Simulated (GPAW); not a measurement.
**Cost against accuracy in the optics of TaP**

Settings are changed, step by step, from a base run on TaP.

Method: DFT, revPBE, plane-wave PAW (GPAW data sets), scalar-relativistic, RPA, optical limit, in GPAW 26.7.0.

### 1. The starting structure

Symmetry: I4_1/amd, No. 141, tetragonal system. Conventional cell: a = 3.330 Å, b = 3.330 Å, c = 11.390 Å, α = 90.00°, β = 90.00°, γ = 90.00°. Nearest to Ta lie 4 P at 2.35 Å. Nearest to P lie 4 Ta at 2.35 Å. Farther neighbours are not listed.

### 2. Ground state

The self-consistent density comes first; it also tells whether there is a gap, which decides the occupations and the need for a Drude term.

This step: DFT, revPBE, plane-wave PAW (GPAW data sets), scalar-relativistic, ground state (GPAW 26.7.0).

The input, gs.py:

```python
from ase import Atoms
from ase.dft.bandgap import bandgap
from gpaw import GPAW, PW, FermiDirac

atoms = Atoms(['Ta', 'Ta', 'P', 'P'],
              cell=[[-1.665000000000, 1.665000000000, 5.695000000000],
                    [1.665000000000, -1.665000000000, 5.695000000000],
                    [1.665000000000, 1.665000000000, -5.695000000000]],
              scaled_positions=[[0.750000000000, 0.250000000000, 0.500000000000],
                                [0.000000000000, 0.000000000000, 0.000000000000],
                                [0.250000000000, 0.750000000000, 0.500000000000],
                                [0.500000000000, 0.500000000000, 0.000000000000]],
              pbc=[True, True, True])
atoms.calc = GPAW(mode=PW(450), xc='revPBE', kpts={'size': (9, 9, 9), 'gamma': True},
                  occupations=FermiDirac(0.05), maxiter=150, txt='gs.txt')
print('energy (eV)', atoms.get_potential_energy())
print('Fermi level (eV)', atoms.calc.get_fermi_level())
print('valence electrons', atoms.calc.get_number_of_electrons())
print('gap (eV)', bandgap(atoms.calc, output=None)[0])
print('direct gap (eV)', bandgap(atoms.calc, direct=True, output=None)[0])
atoms.calc.write('gs.gpw')
```

Launch:

```console
OMP_NUM_THREADS=1 python gs.py
```

Numbers of over 12 decimals in the logs are rounded to 6 here.

Output:

```text
__  _  _
 | _ |_)|_||  |
 |__||  | ||/\| - 26.7.0

Versions:
  Python: 3.12.14
  ASE:    3.29.0
  Numpy:  2.5.5
  Scipy:  1.18.1
  Libxc:  7.0.0

Input parameters:
  mode=PW(ecut=450.000000),
  kpts=MonkhorstPack(size=(9, 9, 9), gamma=True),
  maxiter=150,
  occupations=Occupations(name='fermi-dirac', width=0.05, fixmagmom=False),
  xc=XC(name='revPBE')

Diagonalizing LCAO Hamiltonian
Converting LCAO to pw mode

[...]
|          0 |       -56.169 |     2.000 |
|        ... |               |           |
|         12 |         8.212 |     2.000 |
|         13 |         9.873 |     2.000 |
[...]
|         24 |        13.510 |     0.000 |
|         25 |        15.749 |     0.000 |

No gap
No difference between direct/indirect transitions

--- standard output ---
energy (eV) -29.098867
Fermi level (eV) 11.890201
valence electrons 36.0
gap (eV) 0.0
direct gap (eV) 0.0
[key lines of the parts left out:]
Converged in 9 steps
Free energy:     -29.108902
dipole moment: (-11.689024, -9.200738, -4.960277)  # |e|*Ang
```

Elapsed: 85 s, on 1 thread of Arm Neoverse V1, shared host; peak memory 0.25 GiB.

Read-outs, printed or worked out from the files:

```
energy       : -29.10 eV
Fermi energy : 11.89 eV
electrons    : 36
```

There are states at the Fermi level within the smearing, so the occupations stay smeared and the carriers get a Drude term.

### 3. Bands for the response

At the fixed density, many empty bands are solved on the mesh of the response, since the spectrum sums over them.

This step: DFT, revPBE, plane-wave PAW (GPAW data sets), scalar-relativistic, bands at fixed density (GPAW 26.7.0).

The input, nscf.py:

```python
from ase.dft.bandgap import bandgap
from gpaw import GPAW, FermiDirac

calc = GPAW('gs.gpw').fixed_density(kpts={'size': (14, 14, 14), 'gamma': True}, nbands=56, convergence={'bands': 50},
                                    occupations=FermiDirac(0.05), txt='nscf.txt')
print('gap (eV)', bandgap(calc, output=None)[0])
print('direct gap (eV)', bandgap(calc, direct=True, output=None)[0])
print('top band over the Fermi level (eV)', min(calc.get_eigenvalues(kpt=k)[49] for k in range(len(calc.get_ibz_k_points()))) - calc.get_fermi_level())
calc.write('full.gpw', mode='all')
```

Launch:

```console
OMP_NUM_THREADS=1 python nscf.py
```

Output:

```text
Diagonalizing LCAO Hamiltonian
Converting LCAO to pw mode
convergence criteria:
- Maximum integral of absolute [eigenst]ate change: 4e-08 eV^2 / valence electron
maximum number of iterations: 150

SCF iterations
|iter     |      energy | eigst |  dens |
|iter:   1||             | +3.11 |       |
|iter:   2||             | +2.01 |       |
|iter:   3||             | +0.87 |       |
[...]
|iter:  10||             | -6.10 |       |
|iter:  11||             | -6.88 |       |
|iter:  12||             | -7.53c|       |
SCF steps: 12
  __  _  _
 | _ |_)|_||  |
 |__||  | ||/\| - 26.7.0

Versions:
  Python: 3.12.14
  ASE:    3.29.0
  Numpy:  2.5.5
  Scipy:  1.18.1
  Libxc:  7.0.0

Input parameters:
  mode=PW(ecut=450.000000),
  convergence={'bands': 50},
  gpts=array([32, 32, 32]),
  kpts=MonkhorstPack(size=(14, 14, 14), gamma=True),
  maxiter=150,
  nbands=56,
  occupations=Occupations(name='fermi-dirac', width=0.05, fixmagmom=False),
  parallel={},
  xc=XC(name='revPBE')

--- standard output ---
gap (eV) 0.0
direct gap (eV) 0.0
top band over the Fermi level (eV) 24.164534
```

Wall time 12 min (1 thread); peak memory 0.59 GiB.

### 4. Dielectric function, RPA

Transitions between filled and empty bands, summed over the zone, give the optical response, so mesh, band count and broadening shape it.

The induced potential is part of this response.

This step: DFT, revPBE, plane-wave PAW (GPAW data sets), scalar-relativistic, RPA, optical limit (GPAW 26.7.0).

The input, df.py:

```python
from gpaw.response.df import DielectricFunction

df = DielectricFunction('full.gpw', frequencies={'type': 'nonlinear', 'domega0': 0.03, 'omega2': 8},
                        ecut=30,
                        eta=0.1,
                        nbands=50,
                        rate=0.2,
                        txt='df.txt')
for direction in ['x', 'z']:
    df.get_dielectric_function(xc='RPA', direction=direction, filename=f'df_{direction}.csv')
```

Launch:

```console
OMP_NUM_THREADS=1 python df.py
```

Output:

```text
Using integrator: PointIntegrator
NonLinearFrequencyDescriptor(from 0.000 to 94.979 eV, 536 points)
Nonperiodic BCs:  [False False False]
Using integrator: PointIntegrator
NonLinearFrequencyDescriptor(from 0.000 to 94.979 eV, 536 points)
Nonperiodic BCs:  [False False False]
Using integrator: PointIntegrator

Calculating chi0 body with:
    Ground state adapter containing:
    Number of spins: 1
    Number of kpoints: 2744
    Number of irreducible kpoints: 244
    Number of completely occupied states: 16
    Number of partially occupied states: 22

[...]
Integral kind: spectral function wings

Calculating drude chi0 with:
    Number of frequency points:536
    Plasma frequency decay rate: 0.2 eV

    Ground state adapter containing:
    Number of spins: 1
    Number of kpoints: 2744
    Number of irreducible kpoints: 244
    Number of completely occupied states: 16
    Number of partially occupied states: 22

Symmetries of q_c:
    Direct symmetries (Uq -> q): 8
    Indirect symmetries (TUq -> q): 8
In total 16 allowed symmetries.

244 groups of equivalent kpoints. 91.107872% reduction.

Integral kind: intraband
Plasma frequency:
[[6.11+0.j 0.  +0.j 0.  +0.j]
 [0.  +0.j 6.11+0.j 0.  -0.j]
 [0.  +0.j 0.  -0.j 2.57-0.j]]
```

Wall time 3.5 min (1 thread); peak memory 0.33 GiB.

Sum at mesh points, not converged in k. Im ε against photon energy; read off at these points:

```tsv
photon energy (eV)	E ∥ x	E ∥ z
1.00	39.3	17.7
1.50	28.3	32.4
2.00	17.9	24.6
2.50	17.6	19.5
2.90	20.8	24.6
3.00	19.8	24.5
3.50	16.6	18.8
4.00	12.4	16.6
4.50	10.3	10.4
5.00	8.65	9.50
5.50	8.95	7.39
6.00	8.05	4.64
6.50	9.66	3.59
7.00	11.7	3.47
7.15	12.6	3.51
7.50	9.06	2.85
8.00	7.93	3.30
8.50	5.42	3.44
9.00	4.05	3.05
9.50	3.37	3.68
10.00	2.90	3.20
10.50	2.95	2.73
11.00	2.32	2.06
11.50	2.26	2.15
12.00	1.93	2.26
12.50	1.70	1.67
13.00	1.99	1.55
13.50	1.80	1.45
14.00	1.47	1.56
14.50	1.00	1.33
15.00	0.889	1.23
15.50	0.723	1.00
16.00	0.654	0.764
16.50	0.615	0.834
17.00	0.565	0.791
17.50	0.581	0.752
18.00	0.523	0.765
18.50	0.450	0.756
19.00	0.393	0.752
19.50	0.363	0.798
```

The Im ε (E ∥ x) has a distinct peak at 7.15 eV. 

### 5. Carrier damping, 0.01 eV

The Drude term's damping is changed.

Changes to df.py since step 4:

```diff
@@ -6,5 +6,5 @@
                         nbands=50,
-                        rate=0.2,
+                        rate=0.01,
                         txt='df.txt')
-for direction in ['x', 'z']:
+for direction in ['x']:
     df.get_dielectric_function(xc='RPA', direction=direction, filename=f'df_{direction}.csv')
```

Launch:

```console
OMP_NUM_THREADS=1 python df.py
```

Output:

```text
Using integrator: PointIntegrator
NonLinearFrequencyDescriptor(from 0.000 to 94.979 eV, 536 points)
Nonperiodic BCs:  [False False False]
Using integrator: PointIntegrator
NonLinearFrequencyDescriptor(from 0.000 to 94.979 eV, 536 points)
Nonperiodic BCs:  [False False False]
Using integrator: PointIntegrator

Calculating chi0 body with:
    Ground state adapter containing:
    Number of spins: 1
    Number of kpoints: 2744
    Number of irreducible kpoints: 244
    Number of completely occupied states: 16
    Number of partially occupied states: 22

[...]
Integral kind: spectral function wings

Calculating drude chi0 with:
    Number of frequency points:536
    Plasma frequency decay rate: 0.01 eV

    Ground state adapter containing:
    Number of spins: 1
    Number of kpoints: 2744
    Number of irreducible kpoints: 244
    Number of completely occupied states: 16
    Number of partially occupied states: 22

Symmetries of q_c:
    Direct symmetries (Uq -> q): 8
    Indirect symmetries (TUq -> q): 8
In total 16 allowed symmetries.

244 groups of equivalent kpoints. 91.107872% reduction.

Integral kind: intraband
Plasma frequency:
[[6.11+0.j 0.  +0.j 0.  +0.j]
 [0.  +0.j 6.11+0.j 0.  -0.j]
 [0.  +0.j 0.  -0.j 2.57-0.j]]
```

Elapsed: 3.6 min, on 1 thread; peak memory 0.33 GiB.

The Im ε has structure finer than the step of the table below, so its rows give means over 0.5 eV, whole bins alone (the curve runs from 0.619 to 19.9 eV). Peaks (eV: height): base run 7.15: 12.7; carrier damping, 0.01 eV 1.38: 27.9, 2.90: 20.3, 7.15: 12.6.

The runs together. The Im ε by photon energy; means over each step:

```tsv
photon energy (eV)	base run	carrier damping, 0.01 eV
1.0	41.4	26.7
1.5	28.7	24.4
2.0	19.0	17.2
2.5	18.0	17.1
3.0	19.5	19.0
3.5	16.4	16.1
4.0	12.6	12.4
4.5	10.3	10.2
5.0	8.69	8.58
5.5	9.14	9.05
6.0	8.48	8.41
6.5	9.57	9.52
7.0	11.7	11.6
7.5	9.58	9.55
8.0	7.88	7.85
8.5	5.66	5.64
9.0	4.08	4.06
9.5	3.34	3.33
10.0	2.83	2.81
10.5	2.74	2.73
11.0	2.25	2.24
11.5	2.12	2.11
12.0	1.97	1.96
12.5	1.73	1.72
13.0	1.92	1.91
13.5	1.84	1.83
14.0	1.46	1.45
14.5	1.04	1.03
15.0	0.888	0.883
15.5	0.723	0.719
16.0	0.650	0.647
16.5	0.615	0.612
17.0	0.569	0.566
17.5	0.580	0.578
18.0	0.527	0.525
18.5	0.455	0.453
19.0	0.396	0.394
19.5	0.355	0.353
```

### 6. Fewer bands

Transitions reach only as high as the empty bands summed, and the bands left out also lower the static response.

Changes to df.py since step 5:

```diff
@@ -5,4 +5,4 @@
                         eta=0.1,
-                        nbands=50,
-                        rate=0.01,
+                        nbands=28,
+                        rate=0.2,
                         txt='df.txt')
```

Launch:

```console
OMP_NUM_THREADS=1 python df.py
```

Output:

```text
Using integrator: PointIntegrator
NonLinearFrequencyDescriptor(from 0.000 to 76.487 eV, 515 points)
Nonperiodic BCs:  [False False False]
Using integrator: PointIntegrator
NonLinearFrequencyDescriptor(from 0.000 to 76.487 eV, 515 points)
Nonperiodic BCs:  [False False False]
Using integrator: PointIntegrator

Calculating chi0 body with:
    Ground state adapter containing:
    Number of spins: 1
    Number of kpoints: 2744
    Number of irreducible kpoints: 244
    Number of completely occupied states: 16
    Number of partially occupied states: 22

[...]
Integral kind: spectral function wings

Calculating drude chi0 with:
    Number of frequency points:515
    Plasma frequency decay rate: 0.2 eV

    Ground state adapter containing:
    Number of spins: 1
    Number of kpoints: 2744
    Number of irreducible kpoints: 244
    Number of completely occupied states: 16
    Number of partially occupied states: 22

Symmetries of q_c:
    Direct symmetries (Uq -> q): 8
    Indirect symmetries (TUq -> q): 8
In total 16 allowed symmetries.

244 groups of equivalent kpoints. 91.107872% reduction.

Integral kind: intraband
Plasma frequency:
[[6.11+0.j 0.  +0.j 0.  +0.j]
 [0.  +0.j 6.11+0.j 0.  -0.j]
 [0.  +0.j 0.  -0.j 2.57-0.j]]
```

Elapsed: 1.8 min, on 1 thread; peak memory 0.32 GiB.

The runs together. The Im ε by photon energy; read off at these points:

```tsv
photon energy (eV)	base run	fewer bands
1.0	39.3	39.3
2.0	17.9	17.9
3.0	19.8	19.8
4.0	12.4	12.4
5.0	8.65	8.67
6.0	8.05	8.00
7.0	11.7	11.5
7.2	12.5	12.3
8.0	7.93	7.82
9.0	4.05	3.73
10.0	2.90	2.59
11.0	2.32	1.92
12.0	1.93	-
13.0	1.99	-
14.0	1.47	-
15.0	0.889	-
16.0	0.654	-
17.0	0.565	-
18.0	0.523	-
19.0	0.393	-
```

The Im ε (base run) has a distinct peak at 7.15 eV. 

### 7. One more variant

In this try the input is made faulty on purpose, to show what that does.

Changes to df.py since step 6:

```diff
@@ -5,3 +5,3 @@
                         eta=0.1,
-                        nbands=28,
+                        nbands=110,
                         rate=0.2,
```

Launch:

```console
OMP_NUM_THREADS=1 python df.py
```

Output:

```text

--- standard output ---
[traceback left out]
AssertionError: (110, 56)
```

Wall time 1.8 s (1 thread); peak memory 0.17 GiB.

The run ended with an error.

The fault put into the input: more bands than the ground-state file holds.

The cure is to go back to the base run's input.

### 8. Local-field cutoff, 15 eV

Local fields come from the short-wavelength part of the response; the cutoff sets how many plane waves describe it.

The input, df.py:

```python
from gpaw.response.df import DielectricFunction

df = DielectricFunction('full.gpw', frequencies={'type': 'nonlinear', 'domega0': 0.03, 'omega2': 8},
                        ecut=15,
                        eta=0.1,
                        nbands=50,
                        rate=0.2,
                        txt='df.txt')
for direction in ['z']:
    df.get_dielectric_function(xc='RPA', direction=direction, filename=f'df_{direction}.csv')
```

Launch:

```console
OMP_NUM_THREADS=1 python df.py
```

Output:

```text
Using integrator: PointIntegrator
NonLinearFrequencyDescriptor(from 0.000 to 94.979 eV, 536 points)
Nonperiodic BCs:  [False False False]
Using integrator: PointIntegrator
NonLinearFrequencyDescriptor(from 0.000 to 94.979 eV, 536 points)
Nonperiodic BCs:  [False False False]
Using integrator: PointIntegrator

Calculating chi0 body with:
    Ground state adapter containing:
    Number of spins: 1
    Number of kpoints: 2744
    Number of irreducible kpoints: 244
    Number of completely occupied states: 16
    Number of partially occupied states: 22

[...]
Integral kind: spectral function wings

Calculating drude chi0 with:
    Number of frequency points:536
    Plasma frequency decay rate: 0.2 eV

    Ground state adapter containing:
    Number of spins: 1
    Number of kpoints: 2744
    Number of irreducible kpoints: 244
    Number of completely occupied states: 16
    Number of partially occupied states: 22

Symmetries of q_c:
    Direct symmetries (Uq -> q): 8
    Indirect symmetries (TUq -> q): 8
In total 16 allowed symmetries.

244 groups of equivalent kpoints. 91.107872% reduction.

Integral kind: intraband
Plasma frequency:
[[6.11+0.j 0.  +0.j 0.  +0.j]
 [0.  +0.j 6.11+0.j 0.  -0.j]
 [0.  +0.j 0.  -0.j 2.57-0.j]]
```

Wall time 3.4 min (1 thread); peak memory 0.32 GiB.

The local-field cutoff is low, so local fields may not be converged.

The runs together. The Im ε by photon energy; read off at these points:

```tsv
photon energy (eV)	base run	local-field cutoff, 15 eV
1.00	17.7	17.7
1.50	32.4	32.4
2.00	24.6	24.6
2.50	19.5	19.5
2.94	24.6	24.5
3.00	24.5	24.4
3.50	18.8	18.6
4.00	16.6	16.3
4.50	10.4	10.2
5.00	9.50	9.33
5.50	7.39	7.31
6.00	4.64	4.54
6.50	3.59	3.49
7.00	3.47	3.45
7.50	2.85	2.79
8.00	3.30	3.21
8.50	3.44	3.40
9.00	3.05	3.10
9.50	3.68	3.85
10.00	3.20	3.41
10.50	2.73	3.04
11.00	2.06	2.47
11.50	2.15	2.91
12.00	2.26	3.29
12.50	1.67	2.41
13.00	1.55	2.17
13.50	1.45	2.22
14.00	1.56	2.26
14.50	1.33	1.95
15.00	1.23	1.76
15.50	1.00	1.58
16.00	0.764	1.39
16.50	0.834	1.14
17.00	0.791	1.01
17.50	0.752	1.00
18.00	0.765	0.875
18.50	0.756	0.748
19.00	0.752	0.663
19.50	0.798	0.551
```

### 9. What came out

**Reading.** The carriers' damping of 0.2 eV is typed, not computed; it shapes the response at the lowest energies. Spin-orbit coupling is left out although heavy atoms are present. In this version of GPAW the matrix elements of the optical limit are incomplete, which can lower ε − 1 by up to a tenth where first-row anions or d states rule, and shift it by more in d metals. GPAW's carrier term has the form −ωp²/(ω + i·rate)², which damps like twice the rate and fails at low energy, so the curves leave the lowest energies out. In the base run the sum runs over mesh points 0.19 Å⁻¹ apart with no interpolation, so peaks are partly noise of the mesh, and the Drude plasma energy, a sum over the Fermi surface, isn't converged.

[Machine, clock and banner lines and Python warnings are left out of the logs.]

[Logs are printed without paths, hosts, clocks, repeated set-up lines and the standing remarks that a program may print on its own settings, such as how far it seeks lower states.]

[Hosts, paths, dates, database ids (printed as entryN), source tags and the programs' standing remarks are cut or masked in the printed files.]
